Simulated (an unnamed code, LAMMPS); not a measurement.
# Relaxing water on KCl(100), from a frame at 300 K (164 atoms)

Aim: bring water on KCl(100), from a frame at 300 K (164 atoms) to a nearby minimum of the energy and see what moves.

Method: Kohn-Sham DFT, PBE+D3(BJ), PAW (set soft_2), plane waves, in the unnamed code.

## Step 1: Set-up

The cell holds 164 atoms: 16 K, 16 Cl, 44 O and 88 H. Cell: a = 12.580 Å, b = 12.580 Å, c = 14.087 Å, α = 90.0°, β = 90.0°, γ = 90.0°. It derives from KCl (KCl(100), 2 layers, 2 x 2 surface cells, a = 6.29 A). 44 H2O placed at random, at 0.997 g/cm³, on a fixed slab of KCl(100), 2 layers, 2 x 2 surface cells, a = 6.29 Å, filling the gap to the slab's periodic image; overlaps pushed apart, then 10 ps at 400 K with Joung-Cheatham ions (J. Phys. Chem. B 112, 9020 (2008)); SPC/E water (Berendsen, Grigera and Straatsma, J. Phys. Chem. 91, 6269 (1987)). Snapshot after 20 ps at 300 K and fixed volume. Regions: solid, 32 atoms (16 K and 16 Cl); liquid, 132 atoms (44 O and 88 H).

Limits known from the start: The network of contacts between molecules at the start is that of the classical potential that made the cell. Only the Γ point is sampled, in a cell whose shortest periodic width is 13 Å.

## Step 2: Making the structure

A classical potential makes the cell.

This step: classical MD, Joung-Cheatham ions (J. Phys. Chem. B 112, 9020 (2008)); SPC/E water (Berendsen, Grigera and Straatsma, J. Phys. Chem. 91, 6269 (1987)) (LAMMPS 22 Jul 2025 - Update 4).

in.lmp reads:

```
# water on KCl(100)
units real
atom_style full
boundary p p p
bond_style harmonic
angle_style harmonic
dihedral_style opls
improper_style harmonic
special_bonds lj 0 0 0.5 coul 0 0 0.75
read_data data.lmp
group solid id <= 32
group liq subtract all solid
fix hold solid setforce 0 0 0
neigh_modify exclude group solid solid
neigh_modify delay 0 every 1 check yes one 4000
comm_modify cutoff 12.0
timestep 0.5
thermo_style custom step time temp pe press density
compute tl liq temp
thermo_modify temp tl
thermo_modify norm yes
# push overlapping molecules apart
pair_style soft 2.6
pair_coeff * * 0.0
variable a equal ramp(1,60)
fix ad all adapt 1 pair soft a * * v_a
velocity liq create 400 35097 mom yes dist gaussian
fix lim liq nve/limit 0.03
fix lan liq langevin 400 400 50 35098 zero yes
thermo 1000
run 3000 post no
unfix ad
pair_style lj/cut/coul/long 9.0
pair_modify mix arithmetic
# [... 23 lines left out ...]
compute msd liq msd com yes
thermo 5000
fix md liq nvt temp 300 300 100
run 20000 post no
print "== T300: mean square displacement over the hold $(c_msd[4]:%.2f) A^2"
unfix md
uncompute msd
write_dump all custom T300.dump id type xs ys zs modify sort id
```

Run with:

```
$ lmp -in in.lmp -log none -nocite
```

Numbers of over 12 decimals in the logs are rounded to 6 here.

The log of the run:

```text
LAMMPS (22 Jul 2025 - Update 4)
Reading data file ...
  orthogonal box = (0 0 0) to (12.58 12.58 14.08718)
  164 atoms
  orthogonal box = (0 0 0) to (12.58 12.58 14.08718)
  88 bonds
  44 angles
WARNING: Temperature for thermo pressure is not for group all
   Step          Time           Temp          PotEng         Press         Density
         0   0              400            0.24106492     6124.7214      1.4788322
      1000   500            383.11964      0.6102265      12534.735      1.4788322
      2000   1000           409.83724      0.6176131      22139.743      1.4788322
      3000   1500           378.23626      0.58976201     22338.343      1.4788322
PPPM initialization ...
  G vector (1/distance) = 0.30262501
  grid = 8 8 9
  estimated relative force accuracy = 7.432973e-05
[... 21 lines left out ...]
      2000   1000           532.84049     -14.20011      -6531.5753      1.4788322
[... 5 lines left out ...]
WARNING: Neighbor exclusions used with KSpace solver may give inconsistent Coulombic energies
   Step          Time           Temp          PotEng         Press         Density
[... 4 lines left out ...]
WARNING: Neighbor exclusions used with KSpace solver may give inconsistent Coulombic energies
   Step          Time           Temp          PotEng         Press         Density
[... 2 lines left out ...]
     25000   24000          293.64438     -14.410189      4211.1226      1.4788322
     30000   29000          302.43652     -14.3276        3188.9491      1.4788322
     35000   34000          329.38774     -14.343898      3669.9708      1.4788322
     37000   36000          311.88173     -14.433632      2637.9464      1.4788322
== T300: mean square displacement over the hold 6.24 A^2
```

The input also reads data.lmp (atoms, bonds and types; not printed here).

## Step 3: Single point at the start

A single point comes first, to see the forces before anything moves.

input.yaml reads:

```yaml
crystal:
  lattice:
    - [12.58, 0.0, 0.0]
    - [0.0, 12.58, 0.0]
    - [0.0, 0.0, 14.08718]
  atoms:
    - { symbol: K, position: [0.0, 0.0, 0.0] }
    - { symbol: Cl, position: [0.25, 0.0, 0.0] }
    - { symbol: K, position: [0.0, 0.25, 0.22325] }
    - { symbol: Cl, position: [0.25, 0.25, 0.22325] }
    - { symbol: K, position: [0.25, 0.0, 0.22325] }
    - { symbol: Cl, position: [0.0, 0.0, 0.22325] }
    - { symbol: K, position: [0.25, 0.25, 0.0] }
    - { symbol: Cl, position: [0.0, 0.25, 0.0] }
    - { symbol: K, position: [0.0, 0.5, 0.0] }
    - { symbol: Cl, position: [0.25, 0.5, 0.0] }
    - { symbol: K, position: [0.0, 0.75, 0.22325] }
    - { symbol: Cl, position: [0.25, 0.75, 0.22325] }
    - { symbol: K, position: [0.25, 0.5, 0.22325] }
    - { symbol: Cl, position: [0.0, 0.5, 0.22325] }
    - { symbol: K, position: [0.25, 0.75, 0.0] }
    - { symbol: Cl, position: [0.0, 0.75, 0.0] }
    - { symbol: K, position: [0.5, 0.0, 0.0] }
    - { symbol: Cl, position: [0.75, 0.0, 0.0] }
    - { symbol: K, position: [0.5, 0.25, 0.22325] }
    - { symbol: Cl, position: [0.75, 0.25, 0.22325] }
    - { symbol: K, position: [0.75, 0.0, 0.22325] }
    - { symbol: Cl, position: [0.5, 0.0, 0.22325] }
    - { symbol: K, position: [0.75, 0.25, 0.0] }
    - { symbol: Cl, position: [0.5, 0.25, 0.0] }
    - { symbol: K, position: [0.5, 0.5, 0.0] }
    - { symbol: Cl, position: [0.75, 0.5, 0.0] }
    - { symbol: K, position: [0.5, 0.75, 0.22325] }
    - { symbol: Cl, position: [0.75, 0.75, 0.22325] }
    - { symbol: K, position: [0.75, 0.5, 0.22325] }
    - { symbol: Cl, position: [0.5, 0.5, 0.22325] }
    - { symbol: K, position: [0.75, 0.75, 0.0] }
    - { symbol: Cl, position: [0.5, 0.75, 0.0] }
    [... 126 atom lines left out ...]
    - { symbol: O, position: [0.86208, 0.39657, 0.61804] }
    - { symbol: H, position: [0.82874, 0.35055, 0.56841] }
    - { symbol: H, position: [0.93698, 0.41319, 0.59948] }
    - { symbol: O, position: [0.223, 0.97808, 0.43118] }
    - { symbol: H, position: [0.14769, 0.99978, 0.44305] }
    - { symbol: H, position: [0.23015, 0.89957, 0.44034] }
kpoints:
  mp_grid: { grid: [1, 1, 1] }
hamiltonian:
  xc: pbe
  dispersion: d3bj
scf:
  occupations: { method: fixed }
output:
  forces: true
  stress: true
  populations: intrinsic
  dos:
    method: { smearing: { sigma: 0.1 } }
    de: 0.1
    projected:
      site_lists:
        Cl: [Cl]
        H: [H]
        K: [K]
        O: [O]
        solid: [0, 1, 2, 3, 4, 5, 6, 7, 8, 9, 10, 11, 12, 13, 14, 15, 16, 17, 18, 19, 20, 21, 22, 23, 24, 25, 26, 27, 28, 29, 30, 31]
  eigenvalues: true
```

Run with:

```
$ dft run input.yaml --threads 4 --pin off --max-ram 8192MiB --backend cpu --events-out ev --progress --plain --runs-dir out
```

The log of the run:

```text
Engine: dft, aarch64-unknown-linux-gnu
Pseudopotentials: kind: paw
Pseudopotential: K, paw, valence charge 9, recommended cutoff 420 eV (normal), K.paw
Pseudopotential: Cl, paw, valence charge 7, recommended cutoff 420 eV (normal), Cl.paw
Pseudopotential: O, paw, valence charge 6, recommended cutoff 420 eV (normal), O.paw
Pseudopotential: H, paw, valence charge 1, recommended cutoff 420 eV (normal), H.paw
[... 5 lines on functional and potentials left out ...]
Crystal: 164 atoms, lattice volume = 2229.386 Å³
Basis set: ecut = 420 eV, 43611 PW (Γ), exchange–correlation on 180×180×192 points (8 copies of the dense FFT grid, shifted against one another)
Bands: 468, of which v1, the nominal top of the filled ones, is band 304 counted from 1 (303 counted from 0)
Symmetry: 1 space group operations
Space group: P1 (ITA 1), of the structure as read, at distance tolerance 1.3e-4 Å
k-points: 1
[... 9 lines on functional and potentials left out ...]
Initial density: superposition of atomic densities (neutral atoms: chi_scale 0, normalization atom), corrected by the library's trained network
Initial wavefunctions: pseudopotential atomic-orbital guess
Functional: x = pbe(κ = 0.804, μ = 0.219515), c = pbe(β = 0.066725)
SCF iter   1: F=—  HF=-68330.348196 eV  |F-HF|=—  |Δ(HF+E_count)|=         —  Δρ=2.19e-3  dr2=1.53e-1  ethr=1.77e-3  ⟨swp⟩=5.0  Hψ=1678  notcnv=0  defer=162
preconditioner: auto → Resta (q_TF=auto, 2.197 Å⁻¹)  ε∞=2.3  [insulator: Δε(μ)=4.036 eV  Ē_g=16.289 eV  n_scr=396 (ndim 8)  ℏωp=18.9 eV  f_vac=0.170  ε∞_Penn≈2.3]
SCF iter   2: F=—  HF=-68330.270543 eV  |F-HF|=—  |Δ(HF+E_count)|=   7.77e-2  Δρ=1.04e-3  dr2=3.16e-2  ethr=2.52e-5  ⟨swp⟩=2.0  Hψ=721  notcnv=0  defer=162
SCF iter   3: F=—  HF=-68330.247268 eV  |F-HF|=—  |Δ(HF+E_count)|=   2.33e-2  Δρ=4.62e-4  dr2=7.63e-3  ethr=5.21e-6  ⟨swp⟩=3.0  Hψ=602  notcnv=0  defer=162
SCF iter   4: F=—  HF=-68330.245012 eV  |F-HF|=—  |Δ(HF+E_count)|=   2.26e-3  Δρ=1.64e-4  dr2=6.97e-4  ethr=1.25e-6  ⟨swp⟩=3.0  Hψ=602  notcnv=0  defer=162
SCF iter   5: F=—  HF=-68330.245040 eV  |F-HF|=—  |Δ(HF+E_count)|=   2.86e-5  Δρ=6.17e-5  dr2=8.02e-5  ethr=1.15e-7  ⟨swp⟩=2.0  Hψ=601  notcnv=0  defer=162
SCF iter   6: F=—  HF=-68330.246292 eV  |F-HF|=—  |Δ(HF+E_count)|=   1.25e-3  Δρ=3.02e-5  dr2=1.50e-5  ethr=1.32e-8  ⟨swp⟩=2.0  Hψ=772  notcnv=0  defer=158
SCF iter   7: F=—  HF=-68330.246292 eV  |F-HF|=—  |Δ(HF+E_count)|=   1.79e-7  Δρ=7.70e-6  dr2=1.06e-6  ethr=2.47e-9  ⟨swp⟩=2.0  Hψ=594  notcnv=0  defer=158
SCF iter   8: F=—  HF=-68330.246293 eV  |F-HF|=—  |Δ(HF+E_count)|=   1.27e-6  Δρ=3.13e-6  dr2=1.76e-7  ethr=1.74e-10  ⟨swp⟩=2.0  Hψ=597  notcnv=0  defer=158
SCF iter   9: F=-68330.246293 eV  HF=-68330.246293 eV  |F-HF|=4.71e-9  |Δ(HF+E_count)|=   1.46e-8  Δρ=1.17e-6  dr2=2.38e-8  ethr=1.64e-11  ⟨swp⟩=22.0  Hψ=3866  notcnv=0
SCF 1 converged in 9 iterations: F = -68330.246293 eV  dr2 = 2.38e-8
  greatest PAW one-centre occupation: 0.987 electrons in one spin orbital (limit 2), on the K atom at site 12 (counted from 0), in its partial waves of l = 0
SCF converged after 9 iterations
Free energy (F): -68330.246293 eV
Harris-Foulkes:  -68330.246293 eV  (|F-HF|=4.71e-9)
Internal energy: -68330.246293 eV  (E = F + TS)
E sigma→0 (E₀):  -68330.246293 eV
Fermi energy:    -0.450574 eV
--- Per-component energies (eV) ---
  E_band       = -5338.947803
  E_kinetic    = 15542.054427
  E_local      = -40448.550463  (includes V_loc(G=0)·N_el)
  E_nonlocal   = 2920.276286
  E_hartree    = 14213.709287
  E_xc         = -7884.882725
  E_vxc        = -9712.840576  (∫ρ·V_xc dr)
  E_paw        = -30083.295400  (= ΣΔE_a)
  E_vpaw       = -2067.306780  (= ΣTr[D̂ρ^β])
  E_aug_tail   = 0.009177  (compensation charges beyond the density's cutoff)
  E_ewald      = -22578.802277
  E_disp       = -10.764604  (pairwise vdW)
  E_smearing   = -0.000000  (= −TS)
  E_closure    = -0.000000  (closes the sum)
  Σ components = -68330.246293   (vs F -68330.246293, Δ=0.00e0)
--- Forces (eV/Å), atoms counted from 1 ---
  atom   1  K      0.10838985     0.04353442    -0.01646662
  atom   2  Cl    -0.04359532    -0.09214066     0.02973695
  atom   3  K      0.11634130     0.04304623     0.23391010
  atom   4  Cl     0.03323489    -0.00681597    -0.16959262
  atom   5  K     -0.00512947     0.14676956     0.12686186
  atom   6  Cl    -0.08917484    -0.09305825     0.06824867
  atom   7  K     -0.06371626    -0.02437152    -0.11938702
  atom   8  Cl    -0.08740113    -0.07683218     0.02751714
  atom   9  K     -0.04135591    -0.10543150    -0.02536961
  atom  10  Cl    -0.03470965     0.06985718     0.02699286
  atom  11  K     -0.01415089     0.13369009    -0.19702799
  atom  12  Cl    -0.05438107     0.00167632     0.27865983
  atom  13  K     -0.01047835    -0.12606320     0.01425487
  atom  14  Cl     0.03454690     0.19296372     0.04062330
[...]
atom 163  H      0.99767208    -1.09749329    -0.13003823
  atom 164  H     -0.52374838     0.54037093     0.17470419
  max |Σ_I F_I| component: 9.99e-5 eV/Å
--- Stress (GPa, compression-positive) ---
       -1.838668      -0.129145       0.041993
       -0.129145      -1.275203       0.105867
        0.041993       0.105867      -1.673923
  P = ⅓ Tr σ = -1.5959 GPa (-15.959 kbar)
--- Band table (eV) ---
  k-point 0: bands = ["-28.4091", "-28.3447", "-28.2976", "-28.1328", [... 452 levels ...], "10.3709", "10.4141", "10.4331", "10.4549", "10.4775", "10.5515", "10.5626", "10.5785", "10.5939", "10.6447", "10.6675", "10.6763"]
--- intrinsic populations: 164 sites ---
  site symbol       q [e]
     0      K      8.2137
     1     Cl      7.7322
     2      K      8.2156
[...]
163      H      0.6253
  spilling = 0.000000 (of n_electrons = 608.000000)
```

Elapsed: 47 s, on 4 threads of Arm Neoverse V2, shared host; peak memory 3 GiB.

The column dr2 measures how far the density is from self-consistency, as an energy; F and HF (Harris–Foulkes) agree once it is small.

The run gave:

* free energy: -68330.2463 eV
* free energy per atom: -416.6478 eV/atom
* SCF cycles: 9
* pressure: -1.596 GPa
* r.m.s. force component: 0.4725 eV/Å
* longest force: 1.591 eV/Å
* Fermi energy: -0.4506 eV
* gap (highest filled to lowest empty level): 4.119 eV

The r.m.s. force component of 0.47 eV/Å and the pressure of -1.6 GPa set the starting point.

Neighbours are counted within 1.21 Å (H-O), 3.18 Å (O-K), 3.57 Å (Cl-K).

Length of the force by element and coordination:

| element | coordination | atoms | mean length of the force (eV/Å) | spread | least | most |
| --- | --- | --- | --- | --- | --- | --- |
| Cl | all | 16 | 0.168 | 0.0933 | 0.0578 | 0.404 |
| H | all | 88 | 0.932 | 0.340 | 0.204 | 1.59 |
| K | all | 16 | 0.200 | 0.0666 | 0.0659 | 0.302 |
| K | 5 | 2 | 0.242 | 0.0287 | 0.213 | 0.271 |
| K | 6 | 14 | 0.194 | 0.0684 | 0.0659 | 0.302 |
| O | all | 44 | 0.652 | 0.268 | 0.190 | 1.55 |
| O | 2 | 30 | 0.688 | 0.293 | 0.190 | 1.55 |
| O | 3 | 14 | 0.575 | 0.180 | 0.315 | 0.854 |

(Continued in part 2 of 3.)

[Logs are printed without paths, hosts, clocks, repeated set-up lines and the standing remarks that a program may print on its own settings, such as how far it seeks lower states.]

[Hosts, paths, dates, database ids (printed as entryN), source tags and the programs' standing remarks are cut or masked in the printed files.]
